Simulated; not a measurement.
## GaN (F-43m) under biaxial strain in the (001) plane

Aim: how do the optical modes of GaN (F-43m) shift and split under this strain?

Main program and level: unnamed code; DFT LDA, scalar-relativistic, plane waves, PAW; PAW set soft_1.

Most raw output is cut from this account.

## (1) The structure

The structure is cubic, space group F-43m (No. 216). Conventional cell: a = 4.507 Å, b = 4.507 Å, c = 4.507 Å, α = 90.00°, β = 90.00°, γ = 90.00°. Nearest to N lie 4 Ga at 1.95 Å. Ga has 4 N at 1.95 Å nearest. Farther neighbours and most contacts between anions are not listed.

## (2) Relaxation

The cell and atoms are relaxed, since residual forces and stress would shift the frequencies.

input.yaml reads:

```yaml
crystal:
  lattice:
    - [0.0, 2.2535006075, 2.2535006075]
    - [2.2535006075, 0.0, 2.2535006075]
    - [2.2535006075, 2.2535006075, 0.0]
  atoms:
    - { symbol: "N", position: [0.25, 0.25, 0.25] }
    - { symbol: Ga, position: [0.0, 0.0, 0.0] }
kpoints:
  mp_grid: { grid: [10, 10, 10] }
hamiltonian:
  xc: lda
  pseudopotentials: { kind: paw, paw: { folder: soft_1 }, xc_functional: pbe }
scf:
  occupations: { method: gaussian, width: 0.02 }
output:
  forces: true
  stress: true
  eigenvalues: true
relax:
  adjacent_minimum: "off"
  f_tol: 0.005
  max_steps: 80
  cell: { stress_tol: 0.05 }
```

Launch:

```sh
dft run input.yaml --threads 4 --pin off --max-ram 10240MiB --backend cpu --events-out ev --progress --plain --runs-dir out
```

Wall time 7.2 s (4 threads of Intel Xeon at 2.70GHz, shared host); peak memory 0.35 GiB; 23 s of CPU time.

Step by step:

```csv
step,energy less that of the first step (eV),largest force component (eV/Å),pressure (GPa),volume (Å³)
1,0.0000,0.0000,-6.50,22.89
2,-0.0146,0.0000,-2.70,22.42
3,-0.0179,0.0000,0.16,22.10
4,-0.0179,0.0000,0.00,22.12
5*,-0.0164,0.0000,-0.11,22.12
6,-0.0164,0.0000,0.00,22.11
7*,-0.0164,0.0000,0.00,22.11
```

Relaxation steps marked * repeat the geometry before them on a plane-wave basis chosen anew for their cell, so energy and pressure can jump there.

The run keeps the 24 symmetry operations that it works with, so distortions that break them were not tested.

```csv
"conventional cell, symmetrised",before,after,change
a (Å),4.507,4.455,-1.1 %
b (Å),4.507,4.455,-1.1 %
c (Å),4.507,4.455,-1.1 %
volume (Å³/atom),11.44,11.05,-3.4 %
```

Final coordinates:

```
N Ga
1.0
     0.00000    2.22760    2.22760
     2.22760    0.00000    2.22760
     2.22760    2.22760    0.00000
N Ga
1 1
Direct
  0.25000 0.25000 0.25000
  0.00000 0.00000 0.00000
```

This step gave:

* pressure: -0.001384 GPa
* gap on the k-mesh: 1.961 eV
* volume per atom: 11.05 Å³

In this step the volume went from 11.44 to 11.05 Å³/atom.

## (3) Tight relaxation

Phonons need small forces and stress, so the relaxation is finished with tight tolerances on 12×12×12 k points.

input.yaml, the sections that differ from step 2:

```yaml
crystal:
  lattice:
    - [0.0, 2.227602511, 2.227602511]
    - [2.227602511, 0.0, 2.227602511]
    - [2.227602511, 2.227602511, 0.0]
  atoms:
    - { symbol: "N", position: [0.25, 0.25, 0.25] }
    - { symbol: Ga, position: [0.0, 0.0, 0.0] }
kpoints:
  mp_grid: { grid: [12, 12, 12] }
scf:
  occupations: { method: fixed }
relax:
  adjacent_minimum: "off"
  f_tol: 0.001
  max_steps: 60
  cell: { stress_tol: 0.01 }
# hamiltonian, output: as in step 2
```

It took 2.4 s on 4 threads; peak memory 0.35 GiB.

Little changed from the start: no atom moved by 0.005 Å and no cell edge by 0.1 %.

Numbers from this step:

```
pressure : -7.36e-4 GPa
```

The forces vanish by symmetry and the pressure is -0.001 GPa, within the tolerances set. The cell now holds 11.05 Å³/atom.

## (4) Zone-centre response at rest

The modes at rest are the reference of the series, and the response to a field gives the dielectric tensor and the Born charges.

input.yaml, as its differences from that of step 3:

```diff
@@ -16,9 +16,6 @@
 output:
-  forces: true
-  stress: true
   eigenvalues: true
-relax:
-  adjacent_minimum: "off"
-  f_tol: 0.001
-  max_steps: 60
-  cell: { stress_tol: 0.01 }
+phonons:
+  method: dfpt
+  dielectric: true
+  rigid_motions: translations
```

It took 28 s on 4 threads; peak memory 0.67 GiB.

This step gave:

- sum-rule residual before enforcement: 3.83e-4 eV/Å²
- miss of the charge sum rule: 1.74e-4 e
- estimated error of the dielectric tensor: 0.01491
- estimated error of the Born charges: 0.01347 e
- point group: -43m
- highest optical mode at the zone centre (no LO-TO term): 552.5 cm⁻¹
- lowest optical zone-centre mode: 552.5 cm⁻¹
- mean high-frequency dielectric constant: 5.758
- largest Born charge (third of the trace): -2.632 e
- mean static dielectric constant: 10.09
- top of the zone-centre spectrum with the field: 731.3 cm⁻¹

Without the LO-TO term. Patterns of degenerate modes are one choice out of their space. The modes at Γ (shares of kinetic energy by element, %):

```csv
mode,frequency (cm⁻¹),symmetry,N %,Ga %
1,0.0,acoustic,17,83
2,0.0,acoustic,17,83
3,0.0,acoustic,17,83
4,552.5,T2,83,17
5,552.5,T2,83,17
6,552.5,T2,83,17
```

Displacements in mode 4 (552.5 cm⁻¹), the largest set to 1:
```
N1   0.00  1.00  0.00
Ga2  0.00 -0.20  0.00
```

Optical modes at the zone centre, without and with the macroscopic field of the longitudinal modes; each column is sorted by frequency, so a row need not hold one and the same mode. Modes with and without the field, by row:

```csv
rank among optical modes,no field (cm⁻¹),"q along (1, 0, 0) (cm⁻¹)"
1,552.5,552.5
2,552.5,552.5
3,552.5,731.3
```

Born charge (rows field, columns displacement) (e), principal values of the symmetric part by kind of site:

```csv
atom,atoms with these values,low,middle,high,mean
N1,1,-2.63,-2.63,-2.63,-2.63
Ga2,1,2.63,2.63,2.63,2.63
```

In full for Ga2:

```
2.63 0.00 0.00
0.00 2.63 0.00
0.00 0.00 2.63
```

High-frequency dielectric tensor:

```
5.76 0.00 0.00
0.00 5.76 0.00
0.00 0.00 5.76
```

Static dielectric tensor (ions relaxed, fixed cell):

```
10.09  0.00  0.00
 0.00 10.09  0.00
 0.00  0.00 10.09
```

Transverse modes. Lines of the infrared spectrum (strongest = 100):

```csv
position (cm⁻¹),label,relative intensity
552,T2,100
```

Before it was imposed, the acoustic sum rule was missed by 3.8e-4 eV/Å² and the charge sum rule by 1.7e-4 e. Small misses are needed for a sound result but don't prove that mesh and cutoff are converged. The lowest optical mode is real, 553 cm⁻¹.

## (5) Relaxation of a member: biaxial strain of +4 % in the (001) plane

The cell takes a biaxial strain of +4 % in the (001) plane. The strained lengths are held, while the rest of the cell and the atoms relax.

input.yaml, the sections that differ from step 4:

```yaml
crystal:
  lattice:
    - [0.0, 2.3167066114, 2.1513456597]
    - [2.3167066114, 0.0, 2.1513456597]
    - [2.3167066114, 2.3167066114, 0.0]
  atoms:
    - { symbol: "N", position: [0.25, 0.25, 0.25] }
    - { symbol: Ga, position: [0.0, 0.0, 0.0] }
  conventional_axes: [[-1, 1, 1], [1, -1, 1], [1, 1, -1]]
output:
  forces: true
  stress: true
  eigenvalues: true
relax:
  adjacent_minimum: "off"
  f_tol: 0.001
  max_steps: 60
  cell: { stress_tol: 0.01, fix: [a, b, gamma] }
# kpoints, hamiltonian, scf: as in step 4
# phonons: removed
```

Wall time 16 s (4 threads); peak memory 0.42 GiB.

Relaxation path:

```csv
step,energy less that of the first step (eV),largest force component (eV/Å),pressure (GPa),volume (Å³)
1,0.0000,0.0000,-8.37,23.09
2,-0.0024,0.0000,-7.17,22.92
3,-0.0030,0.0000,-6.39,22.81
4*,-0.0024,0.0000,-6.43,22.81
5,-0.0024,0.0000,-6.38,22.81
6*,-0.0024,0.0000,-6.38,22.81
```

Relaxation steps marked * repeat the geometry before them on a plane-wave basis chosen anew for their cell, so energy and pressure can jump there.

The run keeps the 8 symmetry operations that it works with, so distortions that break them were not tested.

```csv
"conventional cell, symmetrised",before,after,change
a (Å),3.276,3.276,-0.0 %
b (Å),3.276,3.276,-0.0 %
c (Å),4.303,4.249,-1.2 %
volume (Å³/atom),11.55,11.40,-1.2 %
```

Final coordinates:

```xyz
2
Lattice="0.0000 2.3167 2.1246 2.3167 0.0000 2.1246 2.3167 2.3167 0.0000" Properties=species:S:1:pos:R:3 pbc="T T T"
N     1.1584    1.1584    1.0623
Ga    0.0000    0.0000    0.0000
```

This step gave:

```
pressure          : -6.385 GPa
gap on the k-mesh : 1.510 eV
volume per atom   : 11.40 Å³
```

The forces vanish by symmetry.

The cell shrank by 1.2 % in volume.

## (6) Modes of this member: biaxial strain of +4 % in the (001) plane

The zone-centre modes follow for biaxial strain of +4 % in the (001) plane, with the response to a field.

input.yaml, the sections that differ from step 5:

```yaml
crystal:
  lattice:
    - [0.0, 2.3167066114, 2.1245559113]
    - [2.3167066114, 0.0, 2.1245559113]
    - [2.3167066114, 2.3167066114, 0.0]
  atoms:
    - { symbol: "N", position: [0.25, 0.25, 0.25] }
    - { symbol: Ga, position: [0.0, 0.0, 0.0] }
output:
  eigenvalues: true
phonons:
  method: dfpt
  dielectric: true
  rigid_motions: translations
# kpoints, hamiltonian, scf: as in step 5
# relax: removed
```

Wall time 85 s (4 threads); peak memory 1.3 GiB.

This step gave:

| Item | Value |
| --- | --- |
| sum-rule residual before enforcement | 2.23e-5 eV/Å² |
| miss of the charge sum rule | 6.31e-4 e |
| estimated error of the dielectric tensor | 0.01762 |
| estimated error of the Born charges | 0.01429 e |
| point group | -42m |
| highest optical mode at the zone centre (no LO-TO term) | 528.7 cm⁻¹ |
| lowest optical zone-centre mode | 506.9 cm⁻¹ |
| mean high-frequency dielectric constant | 6.019 |
| largest Born charge (third of the trace) | -2.665 e |
| mean static dielectric constant | 10.85 |
| top of the zone-centre spectrum with the field | 710.7 cm⁻¹ |

Without the LO-TO term. Patterns of degenerate modes are one choice out of their space. The modes at Γ (shares of kinetic energy by element, %):

```csv
mode,frequency (cm⁻¹),symmetry,N %,Ga %
1,0.0,acoustic,17,83
2,0.0,acoustic,17,83
3,0.0,acoustic,17,83
4,506.9,B2,83,17
5,528.7,E,83,17
6,528.7,E,83,17
```

Transverse modes. Infrared lines, with heights relative to the strongest:

```csv
position (cm⁻¹),label,relative intensity
507,B2,44
529,E,100
```

Without the LO-TO term the lowest optical mode is real, 507 cm⁻¹, and the highest lies at 528.7 cm⁻¹.

The log warns of the k mesh: “the force constants stand on the 12×12×12 k-mesh, whose period is 13.25 times the interband length at k = (0.0000, 0.0000, 0.0000), direct gap 1.510 eV, under 14: take them and everything formed from them as unconverged”. So the frequencies of this run count as unconverged too.

## (7) Relaxation of a member: biaxial strain of -4 % in the (001) plane

The cell takes a biaxial strain of -4 % in the (001) plane. The strained lengths are held, while the rest of the cell and the atoms relax.

input.yaml, the sections that differ from step 6:

```yaml
crystal:
  lattice:
    - [0.0, 2.1384984106, 2.2982036729]
    - [2.1384984106, 0.0, 2.2982036729]
    - [2.1384984106, 2.1384984106, 0.0]
  atoms:
    - { symbol: "N", position: [0.25, 0.25, 0.25] }
    - { symbol: Ga, position: [0.0, 0.0, 0.0] }
  conventional_axes: [[-1, 1, 1], [1, -1, 1], [1, 1, -1]]
output:
  forces: true
  stress: true
  eigenvalues: true
relax:
  adjacent_minimum: "off"
  f_tol: 0.001
  max_steps: 60
  cell: { stress_tol: 0.01, fix: [a, b, gamma] }
# kpoints, hamiltonian, scf: as in step 6
# phonons: removed
```

Elapsed: 13 s, on 4 threads; peak memory 0.41 GiB; 48 s of CPU time.

The steps of the relaxation:

```csv
step,energy less that of the first step (eV),largest force component (eV/Å),pressure (GPa),volume (Å³)
1,0.0000,0.0000,10.92,21.02
2,-0.0017,0.0000,9.37,21.14
3,-0.0018,0.0000,8.45,21.22
4,-0.0018,0.0000,8.44,21.22
5*,-0.0024,0.0000,8.48,21.22
6,-0.0024,0.0000,8.43,21.23
7*,-0.0024,0.0000,8.43,21.23
```

Relaxation steps marked * repeat the geometry before them on a plane-wave basis chosen anew for their cell, so energy and pressure can jump there.

Forces are held to the 8 operations that the run works with; a distortion that breaks them can't arise in this run.

```csv
"conventional cell, symmetrised",before,after,change
a (Å),3.024,3.024,+0.0 %
b (Å),3.024,3.024,+0.0 %
c (Å),4.596,4.641,+1.0 %
volume (Å³/atom),10.51,10.61,+1.0 %
```

The relaxed structure:

```
N Ga
1.0
     0.00000    2.13850    2.32062
     2.13850    0.00000    2.32062
     2.13850    2.13850    0.00000
N Ga
1 1
Direct
  0.25000 0.25000 0.25000
  0.00000 0.00000 0.00000
```

This step gave:

```
pressure          : 8.432 GPa
gap on the k-mesh : 2.053 eV
volume per atom   : 10.61 Å³
```

The forces vanish by symmetry.

## (8) Zone-centre modes of the member: biaxial strain of -4 % in the (001) plane

The zone-centre modes follow for biaxial strain of -4 % in the (001) plane, with the response to a field.

input.yaml, the sections that differ from step 7:

```yaml
crystal:
  lattice:
    - [0.0, 2.1384984106, 2.3206183027]
    - [2.1384984106, 0.0, 2.3206183027]
    - [2.1384984106, 2.1384984106, 0.0]
  atoms:
    - { symbol: "N", position: [0.25, 0.25, 0.25] }
    - { symbol: Ga, position: [0.0, 0.0, 0.0] }
output:
  eigenvalues: true
phonons:
  method: dfpt
  dielectric: true
  rigid_motions: translations
# kpoints, hamiltonian, scf: as in step 7
# relax: removed
```

Elapsed: 62 s, on 4 threads; peak memory 1.3 GiB; 3.7 min of CPU time.

Numbers from this step:

* sum-rule residual before enforcement: 6.12e-5 eV/Å²
* miss of the charge sum rule: 2.79e-4 e
* estimated error of the dielectric tensor: 0.01493
* estimated error of the Born charges: 0.01363 e
* highest optical mode at the zone centre (no LO-TO term): 603.6 cm⁻¹
* lowest optical zone-centre mode: 570.2 cm⁻¹
* mean high-frequency dielectric constant: 5.631
* largest Born charge (third of the trace): -2.626 e
* mean static dielectric constant: 9.688
* top of the zone-centre spectrum with the field: 787.5 cm⁻¹

Without the LO-TO term. Patterns of degenerate modes are one choice out of their space. The modes at Γ (shares of kinetic energy by element, %):

```csv
mode,frequency (cm⁻¹),symmetry,N %,Ga %
1,0.0,acoustic,17,83
2,0.0,acoustic,17,83
3,0.0,acoustic,17,83
4,570.2,E,83,17
5,570.2,E,83,17
6,603.6,B2,83,17
```

Displacements in mode 4 (570.2 cm⁻¹), the largest set to 1:
```
N1   0.00  1.00  0.00
Ga2  0.00 -0.20  0.00
```

Displacements in mode 6 (603.6 cm⁻¹), the largest set to 1:
```
N1   0.00  0.00  1.00
Ga2  0.00  0.00 -0.20
```

Transverse modes. Lines of the infrared spectrum (strongest = 100):

```csv
position (cm⁻¹),label,relative intensity
570,E,100
604,B2,56
```

Without the LO-TO term the lowest optical mode is real, 570 cm⁻¹, and the highest lies at 603.6 cm⁻¹.

For the mean high-frequency dielectric constant, step 4 gave 5.76; this run, with strain -4 %, gives 5.63 (-2 %).

## (9) The series together

The members are set side by side, also those not shown above.

Stress is positive in compression; energies are extrapolated to zero smearing, and E0 is that at rest; the axis is the normal of the plane; the edges not held and the atoms are relaxed in each cell. State of the crystal along the series:

```csv
strain (%),in-plane stress (GPa),free strain along [001] (%),E - E0 (meV/atom),gap on mesh (eV),ε∞ along the axis,"ε∞ across the axis, mean",ε0 along the axis,"ε0 across the axis, mean","largest Born charge in size, a third of the trace (e)","top mode with the field, highest of q along x, y and z (cm⁻¹)"
-4,12.65,4.176,33.32,2.053,5.767,5.562,9.818,9.623,2.627,787.5
-3,9.146,3.169,18.31,2.033,5.747,5.602,9.86,9.71,2.626,773.1
-2,5.881,2.139,7.958,2.011,5.739,5.648,9.919,9.814,2.626,759
-1,2.835,1.084,1.953,1.986,5.742,5.7,9.996,9.939,2.628,745.1
0,-7.36e-4,0,0,1.961,5.758,5.758,10.09,10.09,2.632,731.3
1,-2.646,-1.111,1.868,1.839,5.785,5.822,10.2,10.26,2.637,726.3
2,-5.114,-2.252,7.233,1.723,5.824,5.894,10.33,10.46,2.644,721.2
3,-7.418,-3.423,15.85,1.614,5.876,5.973,10.48,10.69,2.654,716.1
4,-9.576,-4.626,27.52,1.51,5.939,6.06,10.64,10.95,2.665,710.7
```

Without the LO-TO term; optical modes are counted from below at rest and tracked from member to member by their patterns, and modes that stay within 0.3 cm⁻¹ of each other stand once; labels, where given, are those at rest; the edges not held and the atoms are relaxed in each cell. Optical modes along the series:

```csv
strain (%),"optical mode 1 T2, singlet (cm⁻¹)","optical mode 2 T2, doublet (cm⁻¹)"
-4,603.6,570.2
-3,590.2,566.4
-2,577.3,562.1
-1,564.7,557.5
0,552.5,552.5
1,540.6,547.1
2,529.1,541.4
3,517.9,535.2
4,506.9,528.7
```

Value and slope at zero strain of a cubic (a lower polynomial where under five rows exist) through the rows within 2 % of rest. Slopes at rest:

```csv
mode,frequency (cm⁻¹),shift per percent of strain (cm⁻¹),shift per GPa of compressive stress (cm⁻¹)
"optical mode 1 T2, singlet",552.5,-12.03,4.4
"optical mode 2 T2, doublet",552.5,-5.19,1.9
```

## (10) Summary of results

```json
{"members": "9", "highest optical mode at the zone centre (no LO-TO term), at rest": "552.5 cm⁻¹", "biaxial modulus in the (001) plane": "274 GPa", "optical mode 1 T2, singlet, shift per percent": "-12.03 cm⁻¹", "optical mode 2 T2, doublet, shift per percent": "-5.19 cm⁻¹"}
```

The stress changes by 2.74 GPa for each percent, a biaxial modulus of 274 GPa in the (001) plane. For each percent the free edge responds with -1.10 %. The strain lowers the symmetry: the level at 552.5 cm⁻¹ splits, into 603.6 and 570.2 cm⁻¹ at -4 %. The fastest shift in the table of slopes is -12.0 cm⁻¹ for each percent (optical mode 1 T2, singlet), or 4.4 cm⁻¹ for each GPa of compressive stress. For small strain, the measured shift of a line that Raman or infrared light can see, divided by its slope, estimates the stress, if the state of stress is of this kind. For infrared-active modes these slopes hold for the transverse lines; longitudinal ones carry the field and shift otherwise. With the field response the log warns that the k mesh is coarse for the force constants too, so the frequencies are to be taken as unconverged. These are harmonic frequencies at zero temperature: anharmonic shifts, linewidths and thermal expansion are left out. The PAW files were made for PBE; the program adapts parts of them to the functional of the run, but their partial waves stay those of PBE, an approximation that was not tested in this session. Only the zone centre was solved, so an instability at another wavevector cannot show here.

[Logs are printed without paths, hosts, clocks, repeated set-up lines and the standing remarks that a program may print on its own settings, such as how far it seeks lower states.]

[Hosts, paths, dates, database ids (printed as entryN), source tags and the programs' standing remarks are cut or masked in the printed files.]
